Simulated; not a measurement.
# Lattice dynamics of BaIrO3 (Pm-3m)

Task: relax BaIrO3 (Pm-3m), then find its harmonic phonons.

Program: an electronic-structure code. Level of theory: DFT PBEsol, scalar-relativistic, plane waves, PAW; PAW set soft_1. Results are calculated unless marked as measured.

### Step 1. Set-up

It takes space group Pm-3m (No. 221, cubic). Conventional cell: a = 4.101 Å, b = 4.101 Å, c = 4.101 Å, α = 90.00°, β = 90.00°, γ = 90.00°. Nearest to Ba lie 12 O at 2.90 Å. Ir has 6 O at 2.05 Å nearest. Nearest to O lie 2 Ir at 2.05 Å and 4 Ba at 2.90 Å. Farther neighbours and most contacts between anions are not listed.

### Step 2. Rough relaxation

The start is far from rest, so a relaxation with loose tolerances brings it close first.

input.yaml reads:

```yaml
crystal:
  lattice:
    - [4.1009, 0.0, 0.0]
    - [0.0, 4.1009, 0.0]
    - [0.0, 0.0, 4.1009]
  atoms:
    - { symbol: Ba, position: [0.5, 0.5, 0.5] }
    - { symbol: Ir, position: [0.0, 0.0, 0.0] }
    - { symbol: O, position: [0.5, 0.0, 0.0] }
    - { symbol: O, position: [0.0, 0.5, 0.0] }
    - { symbol: O, position: [0.0, 0.0, 0.5] }
kpoints:
  mp_grid: { grid: [6, 6, 6] }
hamiltonian:
  xc: pbesol
  pseudopotentials: { kind: paw, paw: { folder: soft_1 }, xc_functional: pbe }
scf:
  occupations: { method: gaussian, width: 0.1 }
output:
  forces: true
  stress: true
  eigenvalues: true
relax:
  adjacent_minimum: "off"
  f_tol: 0.05
  max_steps: 80
  cell: { stress_tol: 0.5 }
```

On the command line:

```
$ dft run input.yaml --threads 4 --pin off --max-ram 10240MiB --backend cpu --events-out ev --progress --plain --runs-dir out
```

Numbers of over 12 decimals in the logs are rounded to 6 here.

The log of the run:

```text
The last accepted step is kept in <dir> (removed where the run ends without a failure and the disk answers)
Engine: dft, x86_64-unknown-linux-gnu
Pseudopotentials: kind: paw
Pseudopotential: Ba, paw, valence charge 10, recommended cutoff 420 eV (normal), soft_1/Ba.paw
Pseudopotential: Ir, paw, valence charge 17, recommended cutoff 420 eV (normal), soft_1/Ir.paw
[...]
F+E_penalty+E_count = -19346.04431201 eV   max|allowed force component| = 2.156e-30 eV/Å   (the final SCF, on the basis selected at the relaxed cell)
  cell:  # Å, volume = 64.1050 Å³
    - [4.002187, 0, 0.0]
    - [0, 4.002187, 0]
    - [0.0, 0, 4.002187]
  atoms:
    - { symbol: Ba, position: [0.5, 0.5, 0.5] }
    - { symbol: Ir, position: [0, 0, 0] }
    - { symbol: O, position: [0.5, 0, 0] }
    - { symbol: O, position: [0, 0.5, 0] }
    - { symbol: O, position: [0, 0, 0.5] }
[key lines of the parts left out:]
SCF converged after 6 iterations
Free energy (F): -19346.044312 eV
Fermi energy:    13.947275 eV
P = ⅓ Tr σ = -0.2279 GPa (-2.279 kbar)
```

Wall time 2.4 s (4 threads of Intel Xeon Platinum 8559C (Emerald Rapids), shared host); peak memory 0.47 GiB.

This run has no spin polarisation although its electron count is odd.

The steps of the relaxation:

```
step  energy less that of the first step (eV)  largest force component (eV/Å)  pressure (GPa)  volume (Å³)
   1                                   0.0000                          0.0000          -11.44        68.97
   2                                  -0.1932                          0.0000            3.24        63.07
   3                                  -0.2000                          0.0000           -0.54        64.28
   4                                  -0.2007                          0.0000           -0.02        64.11
  5*                                  -0.1919                          0.0000           -0.23        64.11
```

Relaxation steps marked * repeat the geometry before them on a plane-wave basis chosen anew for their cell, so energy and pressure can jump there.

Forces are held to the 48 operations that the run works with; a distortion that breaks them can't arise in this run.

```
conventional cell, symmetrised  before  after  change
                         a (Å)   4.101  4.002  -2.4 %
                         b (Å)   4.101  4.002  -2.4 %
                         c (Å)   4.101  4.002  -2.4 %
              volume (Å³/atom)   13.79  12.82  -7.0 %
```

Final coordinates:

```cif
data_structure
_symmetry_space_group_name_H-M 'P 1'
_symmetry_Int_Tables_number 1
_cell_length_a 4.0022
_cell_length_b 4.0022
_cell_length_c 4.0022
_cell_angle_alpha 90.000
_cell_angle_beta 90.000
_cell_angle_gamma 90.000
_cell_volume 64.11
loop_
_atom_site_label
_atom_site_type_symbol
_atom_site_fract_x
_atom_site_fract_y
_atom_site_fract_z
_atom_site_occupancy
Ba1 Ba 0.50000 0.50000 0.50000 1
Ir2 Ir 0.00000 0.00000 0.00000 1
O3 O 0.50000 0.00000 0.00000 1
O4 O 0.00000 0.50000 0.00000 1
O5 O 0.00000 0.00000 0.50000 1
```

Numbers from this step:

```
pressure          : -0.2279 GPa
volume per atom   : 12.82 Å³
gap on the k-mesh : 0 eV
```

In this step the volume went from 13.79 to 12.82 Å³/atom.

### Step 3. Bringing the structure to rest

Harmonic phonons are second derivatives at a point where the forces vanish, and they are wanted at zero stress, so atoms and cell are relaxed first.

Edit input.yaml of step 2 so:

```diff
@@ -2,5 +2,5 @@
   lattice:
-    - [4.1009, 0.0, 0.0]
-    - [0.0, 4.1009, 0.0]
-    - [0.0, 0.0, 4.1009]
+    - [4.0021869754, 0.0, 0.0]
+    - [0.0, 4.0021869754, 0.0]
+    - [0.0, 0.0, 4.0021869754]
   atoms:
@@ -12,3 +12,3 @@
 kpoints:
-  mp_grid: { grid: [6, 6, 6] }
+  mp_grid: { grid: [10, 10, 10] }
 hamiltonian:
@@ -22,6 +22,10 @@
   eigenvalues: true
+  write_density: true
+  write_potential: true
+  elf: true
+  volumetric_format: npy
 relax:
   adjacent_minimum: "off"
-  f_tol: 0.05
+  f_tol: 0.005
   max_steps: 80
-  cell: { stress_tol: 0.5 }
+  cell: { stress_tol: 0.05 }
```

The log of the run:

```text
[...]
Crystal: 5 atoms, lattice volume = 64.105 Å³
Basis set: ecut = 420 eV, 1237 PW (Γ), exchange–correlation on 54×54×54 points (8 copies of the dense FFT grid, shifted against one another)
Bands: 28, of which v1, the nominal top of the filled ones, is band 23 counted from 1 (22 counted from 0)
Symmetry: 48 space group operations
[...]
k-points: 56 of 1000
[...]
SCF iter   1: F=—  HF=-19347.712020 eV  |F-HF|=—  |Δ(HF+E_count)|=         —  Δρ=8.90e-2  dr2=5.47e0  ethr=3.10e-3  ⟨swp⟩=9.0  Hψ=8313  notcnv=0
[...]
SCF iter   9: F=-19346.025106 eV  HF=-19346.025106 eV  |F-HF|=4.99e-9  |Δ(HF+E_count)|=   3.75e-8  Δρ=6.77e-6  dr2=2.12e-8  ethr=2.22e-10  ⟨swp⟩=14.9  Hψ=11658  notcnv=0
SCF 1 converged in 9 iterations: F = -19346.025106 eV  dr2 = 2.12e-8
[...]
relax step   1: F+E_penalty+E_count = -19346.02510587 eV  Δ(F+E_penalty+E_count) = +0.000e0 eV  max|allowed force component| = 2.272e-29 eV/Å  Δτ_max = 0.0000 Å  P = -0.061 GPa  Ω = 64.105 Å³  (9 SCF iters, dr2 threshold 1.00e-7 eV, accepted)
Crystal: 5 atoms, lattice volume = 64.081 Å³
[...]
SCF iter   6: F=-19346.025177 eV  HF=-19346.025177 eV  |F-HF|=3.64e-12  |Δ(HF+E_count)|=  9.46e-11  Δρ=1.33e-7  dr2=1.08e-11  ethr=1.35e-12  ⟨swp⟩=4.3  Hψ=7773  notcnv=0
SCF 2 converged in 6 iterations: F = -19346.025177 eV  dr2 = 1.08e-11
relax step   2: F+E_penalty+E_count = -19346.02517685 eV  Δ(F+E_penalty+E_count) = -7.098e-5 eV  max|allowed force component| = 1.425e-29 eV/Å  Δτ_max = 0.0000 Å  P = +0.007 GPa  Ω = 64.081 Å³  energy of the carried Pulay correction = +6.684e-5 eV  (6 SCF iters, accepted)
[...]
SCF iter   6: F=-19346.025115 eV  HF=-19346.025115 eV  |F-HF|=3.27e-11  |Δ(HF+E_count)|=    0.00e0  Δρ=3.18e-7  dr2=4.44e-11  ethr=1.00e-12  ⟨swp⟩=5.8  Hψ=6833  notcnv=0
SCF 3 converged in 6 iterations: F = -19346.025115 eV  dr2 = 4.44e-11
relax step   3: F+E_penalty+E_count = -19346.02511524 eV  Δ(F+E_penalty+E_count) = +6.161e-5 eV  max|allowed force component| = 7.458e-30 eV/Å  Δτ_max = 0.0000 Å  P = +0.006 GPa  Ω = 64.081 Å³  stress off target by 5.55e-3 GPa  SCF on the basis re-selected at this cell (its energy is not comparable with the rows above)  (6 SCF iters)
[...]
SCF converged after 6 iterations
Free energy (F): -19346.025115 eV
[...]
Internal energy: -19346.003615 eV  (E = F + TS)
E sigma→0 (E₀):  -19346.014365 eV
Entropy (-TS):   -0.021500 eV (-4.300 meV/atom)
Fermi energy:    13.931411 eV
[...]
--- Stress (GPa, compression-positive) ---
        0.005549      -0.000000      -0.000000
       -0.000000       0.005549       0.000000
       -0.000000       0.000000       0.005549
  P = ⅓ Tr σ = 0.0055 GPa (0.055 kbar)
--- Band table (eV; the first three rows and the last of 56) ---
  k-point 0: bands = [... 19 lower, 10.7187, 11.5061, 11.5061, 11.5061, 13.5347, 13.5347, 17.1969, 17.1969, ... 1 higher]
  k-point 1: bands = [... 19 lower, 11.1117, 11.1581, 11.7382, 11.7382, 13.5355, 14.1249, 17.3775, 17.3879, ... 1 higher]
  k-point 2: bands = [... 19 lower, 11.0770, 11.0770, 12.4214, 12.4214, 13.5375, 15.0545, 17.8541, 17.9129, ... 1 higher]
  k-point 55: bands = [... 19 lower, 11.8729, 14.6830, 14.6830, 14.6830, 18.6602, 18.6602, 18.6602, 19.7009, ... 1 higher]
--- Relaxed structure (2 steps of the walk, 2 accepted, 1 SCFs on fresh bases) ---
[...]
cell:  # Å, volume = 64.0808 Å³
    - [4.001683, 0, 0]
    - [0, 4.001683, 0]
    - [0, 0, 4.001683]
  atoms:
    - { symbol: Ba, position: [0.500000, 0.500000, 0.500000] }
    - { symbol: Ir, position: [0, 0, 0] }
    - { symbol: O, position: [0.500000, 0, 0] }
    - { symbol: O, position: [0, 0.500000, 0] }
    - { symbol: O, position: [0, 0, 0.500000] }
```

It took 3.4 s on 4 threads; peak memory 0.52 GiB.

Little changed from the start: no atom moved by 0.005 Å and no cell edge by 0.1 %.

This step gave:

| Item | Value |
| --- | --- |
| pressure | 0.005549 GPa |

Electrostatic potential energy in the ac plane at fractional y = 0.000, with atoms of Ir and O within 0.2 Å of it. With pseudopotentials it is smooth inside the atoms' cores, unlike the true potential.

Values in eV, 14 rows by 14 columns, each cell a mean:
```
-59 -57 -37  -9   6 -11 -26 -30 -22  -5   5 -16 -48 -58
-53 -45 -20   1  11   5 -12 -16  -6   8   9  -4 -31 -48
-21 -13   2  10  15  16  14  13  15  16  14   9  -4 -16
  3   6  11  14  16  17  17  17  17  17  16  14   9   5
-11  -2  13  16  17  17  17  17  17  17  17  16   8  -5
-27 -20   5  16  17  17  16  16  16  17  17  15  -6 -22
-38 -27  -4  15  17  17  16  16  16  17  17  13 -16 -30
-32 -24   0  15  17  17  16  16  16  17  17  14 -12 -26
-16  -8  12  16  17  17  17  17  17  17  17  16   5 -11
  3   7  13  15  17  17  17  17  17  17  16  15  11   6
-13  -7   5  12  15  16  15  15  16  16  14  10   1  -9
-42 -33 -11   5  13  12   0  -4   5  13  11   2 -20 -37
-59 -55 -33  -7   7  -8 -24 -27 -20  -2   6 -13 -45 -57
-59 -59 -42 -13   3 -16 -32 -38 -27 -11   3 -21 -53 -59
```
Columns run along a (4.0 Å; values clipped at the 3rd and 97th percentile), rows up along c (4.0 Å). Atoms in or near the plane, at fractional coordinates: Ir at (0.00, 0.00), O at (0.50, 0.00), O at (0.00, 0.50).

Valence density in the ac plane at fractional y = 0.000, with atoms of Ir and O within 0.2 Å of it. It is the smooth field of the valence electrons, not physical close to the nuclei.

Ten even steps from '_' (0.0 e/Å³) to '@' (9.6 e/Å³), each cell a mean:
```
@@##--..__::++**--..__..++%%
++==::____..::--..______--++
....______________________..
____________________________
....______________________..
==--..__________________..--
%%++..__________________--**
**==..__________________::++
::..____________________..::
..__________________________
....______________________..
----..______......______::--
%%##--..__..==++--..__..==##
@@%%--....::**%%==..__..++@@
```
Columns run along a (4.0 Å), rows up along c (4.0 Å). Atoms in or near the plane, at fractional coordinates: Ir at (0.00, 0.00), O at (0.50, 0.00), O at (0.00, 0.50).

ELF in the ac plane at fractional y = 0.000, with atoms of Ir and O within 0.2 Å of it. It is the smooth field of the valence electrons, not physical close to the nuclei.

Values, 14 rows by 14 columns, each cell a mean:
```
0.48 0.57 0.44 0.22 0.47 0.74 0.64 0.56 0.70 0.72 0.30 0.26 0.53 0.54
0.46 0.55 0.47 0.25 0.37 0.69 0.81 0.81 0.79 0.63 0.25 0.29 0.55 0.53
0.23 0.28 0.27 0.18 0.21 0.45 0.71 0.76 0.64 0.37 0.16 0.21 0.29 0.26
0.32 0.29 0.22 0.14 0.10 0.18 0.39 0.45 0.31 0.15 0.10 0.16 0.25 0.30
0.73 0.70 0.54 0.31 0.09 0.05 0.07 0.08 0.06 0.05 0.15 0.37 0.63 0.72
0.61 0.74 0.76 0.57 0.17 0.05 0.03 0.03 0.03 0.06 0.31 0.64 0.79 0.70
0.34 0.65 0.83 0.71 0.27 0.06 0.01 0.01 0.03 0.08 0.45 0.76 0.81 0.56
0.48 0.70 0.81 0.65 0.22 0.05 0.02 0.01 0.03 0.07 0.39 0.71 0.81 0.64
0.73 0.74 0.62 0.38 0.10 0.04 0.05 0.06 0.05 0.05 0.18 0.45 0.69 0.74
0.51 0.45 0.31 0.17 0.07 0.10 0.22 0.27 0.17 0.09 0.10 0.21 0.37 0.47
0.19 0.23 0.23 0.16 0.17 0.38 0.65 0.71 0.57 0.31 0.14 0.18 0.25 0.22
0.37 0.46 0.41 0.23 0.31 0.62 0.81 0.83 0.76 0.54 0.22 0.27 0.47 0.44
0.51 0.59 0.46 0.23 0.45 0.74 0.70 0.65 0.74 0.70 0.29 0.28 0.55 0.57
0.43 0.51 0.37 0.19 0.51 0.73 0.48 0.34 0.61 0.73 0.32 0.23 0.46 0.48
```
Columns run along a (4.0 Å), rows up along c (4.0 Å). Atoms in or near the plane, at fractional coordinates: Ir at (0.00, 0.00), O at (0.50, 0.00), O at (0.00, 0.50).

In this step the volume went from 12.82 to 12.82 Å³/atom.

### Step 4. Relaxing to small forces for the phonons

Phonons need a cell at rest on their own settings, so the relaxation is repeated with tight tolerances on forces and stress, using the mesh and the filling of the phonon run that follows.

input.yaml reads:

```yaml
crystal:
  lattice:
    - [4.0016831165, 0.0, 0.0]
    - [0.0, 4.0016831165, 0.0]
    - [0.0, 0.0, 4.0016831165]
  atoms:
    - { symbol: Ba, position: [0.5, 0.5, 0.5] }
    - { symbol: Ir, position: [0.0, 0.0, 0.0] }
    - { symbol: O, position: [0.5, 0.0, 0.0] }
    - { symbol: O, position: [0.0, 0.5, 0.0] }
    - { symbol: O, position: [0.0, 0.0, 0.5] }
kpoints:
  mp_grid: { grid: [12, 12, 12] }
hamiltonian:
  xc: pbesol
  pseudopotentials: { kind: paw, paw: { folder: soft_1 }, xc_functional: pbe }
scf:
  occupations: { method: methfessel_paxton, width: 0.2 }
output:
  forces: true
  stress: true
  eigenvalues: true
relax:
  adjacent_minimum: "off"
  f_tol: 0.001
  max_steps: 60
  cell: { stress_tol: 0.01 }
```

The log of the run:

```text
[...]
Crystal: 5 atoms, lattice volume = 64.081 Å³
Basis set: ecut = 420 eV, 1237 PW (Γ), exchange–correlation on 54×54×54 points (8 copies of the dense FFT grid, shifted against one another)
Bands: 28, of which v1, the nominal top of the filled ones, is band 23 counted from 1 (22 counted from 0)
Symmetry: 48 space group operations
[...]
k-points: 84 of 1728
[...]
--- Relaxed structure (3 steps of the walk, 3 accepted, 1 SCFs on fresh bases) ---
[...]
cell:  # Å, volume = 64.0494 Å³
    - [4.001030, 0, 0]
    - [0, 4.001030, 0]
    - [0, 0, 4.001030]
  atoms:
    - { symbol: Ba, position: [0.500000, 0.500000, 0.500000] }
    - { symbol: Ir, position: [0, 0, 0] }
    - { symbol: O, position: [0.500000, 0, 0] }
    - { symbol: O, position: [0, 0.500000, 0] }
    - { symbol: O, position: [0, 0, 0.500000] }
[key lines of the parts left out:]
SCF converged after 7 iterations
Free energy (F): -19346.014631 eV
Fermi energy:    13.943072 eV
P = ⅓ Tr σ = -0.0024 GPa (-0.024 kbar)
```

Run time: 5.4 s. Hardware: 4 threads; peak memory 0.54 GiB; 20 s of CPU time.

Little changed from the start: no atom moved by 0.005 Å and no cell edge by 0.1 %.

This step gave:

```
pressure        : -0.002420 GPa
volume per atom : 12.81 Å³
```

The forces vanish by symmetry and the pressure is -0.002 GPa, within the tolerances set. The cell now holds 12.81 Å³/atom.

### Step 5. Zone-centre response

The zone centre comes first: it holds the modes that light can see, as far as symmetry allows. No field response is asked, since the mesh shows no gap.

input.yaml, the sections that differ from step 4:

```yaml
crystal:
  lattice:
    - [4.0010295742, 0.0, 0.0]
    - [0.0, 4.0010295742, 0.0]
    - [0.0, 0.0, 4.0010295742]
  atoms:
    - { symbol: Ba, position: [0.5, 0.5, 0.5] }
    - { symbol: Ir, position: [0.0, 0.0, 0.0] }
    - { symbol: O, position: [0.5, 0.0, 0.0] }
    - { symbol: O, position: [0.0, 0.5, 0.0] }
    - { symbol: O, position: [0.0, 0.0, 0.5] }
output:
  eigenvalues: true
phonons:
  method: dfpt
# kpoints, hamiltonian, scf: as in step 4
# relax: removed
```

The log of the run:

```text
zone centre: on kpoints.mp_grid the ground state, and the responses unless they are solved on pairs of k-points, stand on 343 of the mesh's 1728 k-points, reduced under 8 symmetry operations, with k and −k counted as one. Each operation leaves every solved displacement unchanged or reverses it
[...]
Crystal: 5 atoms, lattice volume = 64.049 Å³
Basis set: ecut = 420 eV, 1237 PW (Γ), exchange–correlation on 54×54×54 points (8 copies of the dense FFT grid, shifted against one another)
Bands: 28, of which v1, the nominal top of the filled ones, is band 23 counted from 1 (22 counted from 0)
Symmetry: 48 space group operations
k-points: 343 of 1728 (irreducible under 8 space group operations)
[...]
SCF iter   1: F=—  HF=-19347.700833 eV  |F-HF|=—  |Δ(HF+E_count)|=         —  Δρ=8.90e-2  dr2=5.47e0  ethr=3.10e-3  ⟨swp⟩=8.0  Hψ=48239  notcnv=0
[...]
SCF iter  11: F=-19346.014631 eV  HF=-19346.014631 eV  |F-HF|=3.64e-12  |Δ(HF+E_count)|=  4.73e-11  S|Δr|=    0.00e0  Δρ=5.87e-8  dr2=1.48e-12  ethr=1.00e-12  ⟨swp⟩=10.9  Hψ=52634  notcnv=0
SCF 1 converged in 11 iterations: F = -19346.014631 eV  dr2 = 1.48e-12
[...]
DFPT response loops at Γ: preconditioner auto → Kerker (q_TF=auto, 2.572 Å⁻¹) (partly filled bands, converged f_vac=0.000); β = 1.00, the filter's whole step (`scf.mixing.beta` (0.50) is not read by the response loops under this deck's `scf.mixing.preconditioner`; to damp them name `kerker` or `kerker_dos`, under which they read `scf.mixing.beta`, and type it under 1.00, their step now; both keys bind the ground state too); Broyden in place of MSR1
SCF converged after 11 iterations
[...]
Free energy (F): -19346.014631 eV
[...]
Internal energy: -19346.017117 eV  (E = F + TS)
E sigma→0 (E₀):  -19346.015252 eV
Entropy (-TS):   0.002487 eV (0.497 meV/atom)
Fermi energy:    13.943073 eV
[...]
--- Band table (eV; the first three rows and the last of 343) ---
  k-point 0: bands = [... 19 lower, 10.7260, 11.5143, 11.5143, 11.5143, 13.5435, 13.5435, 17.2059, 17.2059, ... 1 higher]
  k-point 1: bands = [... 19 lower, 11.0884, 11.2509, 11.6644, 11.6644, 13.5441, 13.9821, 17.3326, 17.3396, ... 1 higher]
  k-point 2: bands = [... 19 lower, 11.1187, 11.1187, 12.1853, 12.1853, 13.5455, 14.7701, 17.6802, 17.7163, ... 1 higher]
  k-point 342: bands = [... 19 lower, 11.8811, 14.6927, 14.6927, 14.6927, 18.6705, 18.6705, 18.6705, 19.7131, ... 1 higher]
--- Phonons (Γ-DFPT): 4 representative perturbations + reference, on 343 of 1728 k-points (Σ response iterations 12) ---
  k mesh reduced under 8 symmetry operations, with k and −k counted as one. Each operation leaves every solved displacement unchanged or reverses it
  ASR residual: 2.724e-5 → 0.000e0 eV/Å²; symmetrization residual: 4.710e-6 eV/Å²
  ASR residual per site (eV/Å²): 8.78e-6 4.39e-6 2.72e-5 2.72e-5 2.72e-5
  Γ frequencies (cm⁻¹): 0.00 0.00 0.00 48.08 48.08 48.08 78.77 78.77 78.77 125.80 125.80 125.80 559.28 559.28 559.28
  non-analytic LO–TO correction: not included (Born effective charges unavailable; polar crystals: no LO–TO splitting at Γ)
```

The job ended after 43 s (4 threads; peak memory 2.2 GiB).

This run has no spin polarisation, although Ir can carry a moment.

Numbers from this step:

```
sum-rule residual before enforcement                    : 2.72e-5 eV/Å²
point group                                             : m-3m
highest optical mode at the zone centre (no LO-TO term) : 559.3 cm⁻¹
lowest optical zone-centre mode                         : 48.08 cm⁻¹
```

Patterns of degenerate modes are one choice out of their space. Modes at Γ, with each element's share of the kinetic energy:

```
mode  frequency (cm⁻¹)  symmetry  Ba %  Ir %  O %
   1               0.0  acoustic    36    51   13
   2               0.0  acoustic    36    51   13
   3               0.0  acoustic    36    51   13
   4              48.1       T2u     0     0  100
   5              48.1       T2u     0     0  100
   6              48.1       T2u     0     0  100
   7              78.8       T1u     7    29   64
   8              78.8       T1u     7    29   64
   9              78.8       T1u     7    29   64
  10             125.8       T1u    57    15   29
  11             125.8       T1u    57    15   29
  12             125.8       T1u    57    15   29
  13             559.3       T1u     0     5   95
  14             559.3       T1u     0     5   95
  15             559.3       T1u     0     5   95
```

Displacements in mode 4 (48.1 cm⁻¹), the largest set to 1:
```
Ba1  0.00  0.00  0.00
Ir2  0.00  0.00  0.00
O3   0.00  0.57  1.00
O4   0.23  0.00 -1.00
O5  -0.23 -0.57  0.00
```

Displacements in mode 12 (125.8 cm⁻¹), the largest set to 1:
```
Ba1  0.20  0.71  0.28
Ir2 -0.08 -0.30 -0.12
O3  -0.12 -1.00 -0.39
O4  -0.28 -0.45 -0.39
O5  -0.28 -1.00 -0.18
```

Before it was imposed, the acoustic sum rule was missed by 2.7e-5 eV/Å². Small misses are needed for a sound result but don't prove that mesh and cutoff are converged. The lowest optical mode is real, 48.1 cm⁻¹.

(Part 1 of 2 ends here.)

[Logs are printed without paths, hosts, clocks, repeated set-up lines and the standing remarks that a program may print on its own settings, such as how far it seeks lower states.]

[Hosts, paths, dates, database ids (printed as entryN), source tags and the programs' standing remarks are cut or masked in the printed files.]
